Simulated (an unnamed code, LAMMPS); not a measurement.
## Amorphous 32Ga2O3-68GeO2 (mol %) (69 atoms): where an added charge goes

Does an extra electron or hole in amorphous 32Ga2O3-68GeO2 (mol %) (69 atoms) stay spread out, or do the atoms trap it?

Program: the unnamed code. Level of theory: Kohn-Sham DFT, PBE, PAW (set soft_1), plane waves. Results are calculated unless marked as measured.

## 1. Set-up

The cell holds 69 atoms: 12 Ga, 13 Ge and 44 O. Its edges and angles: a = 10.144 Å, b = 10.144 Å, c = 10.144 Å, α = 90.0°, β = 90.0°, γ = 90.0°. 69 atoms (12 Fe, 13 Ge, 44 O) placed at random at 3.75 g/cm³, melted at 5000 K for 10 ps at fixed volume with the Morse and Coulomb pair potential with partial charges (Pedone, Malavasi, Menziani, Cormack and Segre, J. Phys. Chem. B 110, 11780 (2006)). Quenched from 5000 K to 300 K at 20 K/ps and fixed volume, held 5 ps, then minimised at fixed cell. Then Fe was replaced by Ga and the cell scaled by 1.006 (the potential has no terms for the new elements, so the cell is a start for a DFT relaxation).

What the set-up can't give: The quench rate of 20 K/ps is orders of magnitude faster than experiment, which tends to freeze in extra defects. The starting topology of bonds comes from the classical model, and needn't be the one that DFT or experiment would give. The Brillouin zone is sampled at Γ only, in a cell whose shortest periodic width is 10 Å.

## 2. Single point at the start

The forces at the start show how far the geometry lies from a minimum of this functional.

input.yaml

```yaml
crystal:
  lattice:
    - [10.1438, 0.0, 0.0]
    - [0.0, 10.1438, 0.0]
    - [0.0, 0.0, 10.1438]
  atoms:
    - { symbol: Ga, position: [0.37291, 0.11425, 0.3685] }
    - { symbol: Ga, position: [0.43854, 0.61713, 0.29339] }
    - { symbol: Ga, position: [0.62874, 0.93403, 0.39986] }
    - { symbol: Ga, position: [0.47229, 0.7781, 0.60348] }
    - { symbol: Ga, position: [0.81809, 0.94664, 0.64374] }
    - { symbol: Ga, position: [0.67682, 0.66429, 0.46636] }
    - { symbol: Ga, position: [0.6632, 0.40652, 0.97536] }
    - { symbol: Ga, position: [0.69045, 0.57491, 0.74604] }
    - { symbol: Ga, position: [0.80863, 0.24208, 0.79496] }
    - { symbol: Ga, position: [0.12632, 0.05831, 0.20143] }
    - { symbol: Ga, position: [0.59124, 0.36166, 0.25966] }
    - { symbol: Ga, position: [0.63482, 0.11442, 0.09281] }
    - { symbol: Ge, position: [0.90665, 0.74476, 0.26706] }
    - { symbol: Ge, position: [0.56398, 0.1509, 0.64106] }
    - { symbol: Ge, position: [0.36932, 0.99697, 0.83497] }
    - { symbol: Ge, position: [0.03757, 0.03133, 0.86398] }
    - { symbol: Ge, position: [0.79907, 0.82799, 0.96676] }
    - { symbol: Ge, position: [0.84655, 0.17984, 0.37041] }
    - { symbol: Ge, position: [0.48129, 0.42223, 0.52338] }
    - { symbol: Ge, position: [0.36284, 0.44967, 0.81501] }
    - { symbol: Ge, position: [0.42128, 0.90264, 0.14638] }
    - { symbol: Ge, position: [0.92304, 0.48859, 0.48428] }
    - { symbol: Ge, position: [0.1226, 0.89922, 0.48064] }
    - { symbol: Ge, position: [0.34053, 0.32451, 0.11081] }
    - { symbol: Ge, position: [0.22304, 0.5985, 0.58082] }
    - { symbol: O, position: [0.3441, 0.54381, 0.46818] }
    - { symbol: O, position: [0.58717, 0.50609, 0.39334] }
    - { symbol: O, position: [0.22398, 0.03218, 0.45338] }
    - { symbol: O, position: [0.38444, 0.46411, 0.19741] }
    - { symbol: O, position: [0.0339, 0.83477, 0.34201] }
    - { symbol: O, position: [0.91477, 0.58976, 0.34282] }
    - { symbol: O, position: [0.80403, 0.5731, 0.57489] }
    - { symbol: O, position: [0.77526, 0.05018, 0.45608] }
    - { symbol: O, position: [0.98547, 0.12121, 0.3012] }
    - { symbol: O, position: [0.5012, 0.7694, 0.41701] }
    - { symbol: O, position: [0.45636, 0.28817, 0.39799] }
    - { symbol: O, position: [0.78073, 0.42489, 0.81689] }
    - { symbol: O, position: [0.37638, 0.37675, 0.65802] }
    - { symbol: O, position: [0.71721, 0.21004, 0.25984] }
    - { symbol: O, position: [0.88974, 0.76497, 0.10024] }
    - { symbol: O, position: [0.27579, 0.58285, 0.74379] }
    - { symbol: O, position: [0.07606, 0.52378, 0.54901] }
    - { symbol: O, position: [0.50172, 0.26022, 0.10545] }
    - { symbol: O, position: [0.9934, 0.9175, 0.5887] }
    - { symbol: O, position: [0.87858, 0.32765, 0.45271] }
    - { symbol: O, position: [0.45566, 0.12846, 0.76953] }
    - { symbol: O, position: [0.51852, 0.00604, 0.24942] }
    - { symbol: O, position: [0.72662, 0.71314, 0.86557] }
    - { symbol: O, position: [0.45412, 0.74113, 0.1568] }
    - { symbol: O, position: [0.71262, 0.09678, 0.70715] }
    - { symbol: O, position: [0.27053, 0.9349, 0.21398] }
    - { symbol: O, position: [0.20016, 0.00133, 0.82011] }
    - { symbol: O, position: [0.54314, 0.59478, 0.62326] }
    - { symbol: O, position: [0.70119, 0.94531, 0.04266] }
    - { symbol: O, position: [0.71862, 0.22308, 0.96153] }
    - { symbol: O, position: [0.52375, 0.47392, 0.86847] }
    - { symbol: O, position: [0.67749, 0.47289, 0.13961] }
    - { symbol: O, position: [0.75441, 0.79088, 0.33769] }
    - { symbol: O, position: [0.50822, 0.04809, 0.51509] }
    - { symbol: O, position: [0.05331, 0.05256, 0.03101] }
    - { symbol: O, position: [0.26438, 0.20426, 0.20424] }
    - { symbol: O, position: [0.22366, 0.7664, 0.538] }
    - { symbol: O, position: [0.42722, 0.86672, 0.74685] }
    - { symbol: O, position: [0.29875, 0.36662, 0.95126] }
    - { symbol: O, position: [0.4173, 0.98448, 0.9981] }
    - { symbol: O, position: [0.90232, 0.91645, 0.85299] }
    - { symbol: O, position: [0.67674, 0.82724, 0.58945] }
    - { symbol: O, position: [0.60836, 0.31172, 0.59939] }
    - { symbol: O, position: [0.97171, 0.164, 0.78336] }
kpoints:
  mp_grid: { grid: [1, 1, 1] }
hamiltonian:
  xc: pbe
  pseudopotentials: { kind: paw, paw: { folder: soft_1 } }
scf:
  occupations: { method: fermi_dirac, width: 0.05 }
output:
  forces: true
```

On the command line:

```console
dft run input.yaml --threads 4 --pin off --max-ram 8192MiB --backend cpu --events-out ev --progress --plain --runs-dir out
```

Numbers of over 12 decimals in the logs are rounded to 6 here.

The program printed:

```text
Engine: dft, aarch64-unknown-linux-gnu
Pseudopotentials: kind: paw
Pseudopotential: Ga, paw, valence charge 13, recommended cutoff 420 eV (normal), soft_1/Ga.paw
Pseudopotential: Ge, paw, valence charge 14, recommended cutoff 420 eV (normal), soft_1/Ge.paw
Pseudopotential: O, paw, valence charge 6, recommended cutoff 420 eV (normal), soft_1/O.paw
[... 5 lines on functional and potentials left out ...]
Crystal: 69 atoms, lattice volume = 1043.763 Å³
Basis set: ecut = 420 eV, 20341 PW (Γ), exchange–correlation on 144×144×144 points (8 copies of the dense FFT grid, shifted against one another)
Bands: 370, of which v1, the nominal top of the filled ones, is band 301 counted from 1 (300 counted from 0)
Symmetry: 1 space group operations
Space group: P1 (ITA 1), of the structure as read, at distance tolerance 1.0e-4 Å
k-points: 1
[... 7 lines on functional and potentials left out ...]
Initial density: superposition of atomic densities (chi_scale 0.1, normalization cell, long waves kept (reshape's long-wave potential 0.55 eV rms))
Initial wavefunctions: pseudopotential atomic-orbital guess
Functional: x = pbe(κ = 0.804, μ = 0.219515), c = pbe(β = 0.066725)
SCF iter   1: F=—  HF=-126212.473342 eV  |F-HF|=—  |Δ(HF+E_count)|=         —  Δρ=1.01e-1  dr2=6.88e1  ethr=3.10e-3  ⟨swp⟩=5.0  Hψ=1441  notcnv=0  defer=33
preconditioner: auto → Resta (q_TF=auto, 2.489 Å⁻¹)  ε∞=3.0  [insulator: Δε(μ)=1.738 eV  Ē_g=20.116 eV  σ=0.050 eV  W_gap=1.00  n_scr=256 (ndim 8)  ℏωp=28.2 eV  f_vac=0.198  D(μ)=0.00/eV (n_scr^D=0)  ε∞_Penn≈3.0]
SCF iter   2: F=—  HF=-126194.447865 eV  |F-HF|=—  |Δ(HF+E_count)|=    1.80e1  Δρ=4.37e-2  dr2=1.07e1  ethr=3.10e-3  ⟨swp⟩=2.0  Hψ=662  notcnv=0  defer=59
SCF iter   3: F=—  HF=-126191.450622 eV  |F-HF|=—  |Δ(HF+E_count)|=    3.00e0  Δρ=1.52e-2  dr2=2.23e0  ethr=1.77e-3  ⟨swp⟩=4.0  Hψ=433  notcnv=0  defer=38
automatic band count: iteration 3 solves 349 bands in place of 370: the levels show a gap, and the empty bands left out lie too high to hold charge; the band table lists the bands solved (type scf.n_extra_bands for more)
SCF iter   4: F=—  HF=-126191.029821 eV  |F-HF|=—  |Δ(HF+E_count)|=   4.21e-1  Δρ=4.62e-3  dr2=2.05e-1  ethr=3.70e-4  ⟨swp⟩=2.0  Hψ=604  notcnv=0  defer=42
SCF iter   5: F=—  HF=-126191.073721 eV  |F-HF|=—  |Δ(HF+E_count)|=   4.39e-2  Δρ=2.76e-3  dr2=7.27e-2  ethr=3.41e-5  ⟨swp⟩=2.0  Hψ=548  notcnv=0  defer=42
SCF iter   6: F=—  HF=-126191.095587 eV  |F-HF|=—  |Δ(HF+E_count)|=   2.19e-2  Δρ=1.26e-3  dr2=1.75e-2  ethr=1.21e-5  ⟨swp⟩=2.0  Hψ=697  notcnv=0  defer=42
SCF iter   7: F=—  HF=-126191.093521 eV  |F-HF|=—  |Δ(HF+E_count)|=   2.07e-3  Δρ=2.78e-4  dr2=1.97e-3  ethr=2.90e-6  ⟨swp⟩=2.0  Hψ=608  notcnv=0  defer=42
SCF iter   8: F=—  HF=-126191.094285 eV  |F-HF|=—  |Δ(HF+E_count)|=   7.64e-4  Δρ=2.91e-4  dr2=9.01e-4  ethr=3.27e-7  ⟨swp⟩=2.0  Hψ=608  notcnv=0  defer=42
SCF iter   9: F=—  HF=-126191.094090 eV  |F-HF|=—  |Δ(HF+E_count)|=   1.95e-4  Δρ=6.95e-5  dr2=8.13e-5  ethr=1.50e-7  ⟨swp⟩=2.0  Hψ=509  notcnv=0  defer=42
SCF iter  10: F=—  HF=-126191.095115 eV  |F-HF|=—  |Δ(HF+E_count)|=   1.03e-3  Δρ=3.96e-5  dr2=1.91e-5  ethr=1.35e-8  ⟨swp⟩=2.0  Hψ=501  notcnv=0  defer=42
SCF iter  11: F=—  HF=-126191.095102 eV  |F-HF|=—  |Δ(HF+E_count)|=   1.31e-5  Δρ=2.56e-5  dr2=6.62e-6  ethr=3.18e-9  ⟨swp⟩=2.0  Hψ=607  notcnv=0  defer=42
SCF iter  12: F=—  HF=-126191.095099 eV  |F-HF|=—  |Δ(HF+E_count)|=   3.02e-6  Δρ=7.89e-6  dr2=9.28e-7  ethr=1.10e-9  ⟨swp⟩=2.0  Hψ=542  notcnv=0  defer=42
SCF iter  13: F=—  HF=-126191.095098 eV  |F-HF|=—  |Δ(HF+E_count)|=   6.81e-7  Δρ=6.67e-6  dr2=4.45e-7  ethr=1.54e-10  ⟨swp⟩=2.0  Hψ=537  notcnv=0  defer=42
SCF iter  14: F=-126191.095098 eV  HF=-126191.095098 eV  |F-HF|=1.50e-8  |Δ(HF+E_count)|=   1.90e-7  Δρ=1.83e-6  dr2=4.06e-8  ethr=1.66e-11  ⟨swp⟩=3.0  Hψ=1221  notcnv=0
SCF 1 converged in 14 iterations: F = -126191.095098 eV  dr2 = 4.06e-8
  greatest PAW one-centre occupation: 0.999 electrons in one spin orbital (limit 2), on the Ge atom at site 18 (counted from 0), in its partial waves of l = 2
SCF converged after 14 iterations
Free energy (F): -126191.095098 eV
Harris-Foulkes:  -126191.095098 eV  (|F-HF|=1.50e-8)
Internal energy: -126191.095084 eV  (E = F + TS)
E sigma→0 (E₀):  -126191.095091 eV
Entropy (-TS):   -0.000014 eV (-0.000 meV/atom)
Fermi energy:    4.532901 eV
--- Per-component energies (eV) ---
  E_band       = -4925.879412
  E_kinetic    = 9943.293381
  E_local      = -93949.524203  (includes V_loc(G=0)·N_el)
  E_nonlocal   = 4215.234048
  E_hartree    = 45656.819163
  E_xc         = -4769.720280
  E_vxc        = -5452.962673  (∫ρ·V_xc dr)
  E_paw        = -57478.468478  (= ΣΔE_a)
  E_vpaw       = -10995.583445  (= ΣTr[D̂ρ^β])
  E_aug_tail   = 0.031914  (compensation charges beyond the density's cutoff)
  E_ewald      = -29808.760629
  E_smearing   = -0.000014  (= −TS)
  E_closure    = -0.000000  (closes the sum)
  Σ components = -126191.095098   (vs F -126191.095098, Δ=0.00e0)
--- Forces (eV/Å), atoms counted from 1 ---
  atom   1  Ga     0.11538342     0.28858948     0.32821654
  atom   2  Ga    -0.60779837    -0.06693192    -0.30650763
  atom   3  Ga     0.51644855     0.28867324     0.48155842
  atom   4  Ga     0.45400037     0.36241078     0.37040332
  atom   5  Ga     0.33688262     0.08197312    -0.89522250
  atom   6  Ga     0.65721463     0.57144919     0.08055908
  atom   7  Ga    -0.10111739    -0.69348454     0.43638071
  atom   8  Ga    -0.00421508    -0.32066385     0.42987459
  atom   9  Ga    -0.17629140    -0.75382739     1.15391588
  atom  10  Ga    -0.15570168     0.27338021    -1.40839712
  atom  11  Ga     0.11341849    -0.42708346    -0.99984411
  atom  12  Ga     0.97739575     0.19863467    -0.49682685
  atom  13  Ge     0.14082039     0.37985614     1.17766437
  atom  14  Ge    -0.66748531     0.53326444    -0.81213646
[...]
atom  68  O      1.00686979     0.63131509     0.02397081
  atom  69  O     -0.50945913     1.53180752    -1.10980929
  max |Σ_I F_I| component: 3.10e-5 eV/Å
```

It took 20 s on 4 threads of Arm Neoverse V1, shared host; peak memory 1.3 GiB.

The r.m.s. force at the start is 0.89 eV/Å.

(Continued in part 2 of 5.)

[Logs are printed without paths, hosts, clocks, repeated set-up lines and the standing remarks that a program may print on its own settings, such as how far it seeks lower states.]

[Hosts, paths, dates, database ids (printed as entryN), source tags and the programs' standing remarks are cut or masked in the printed files.]
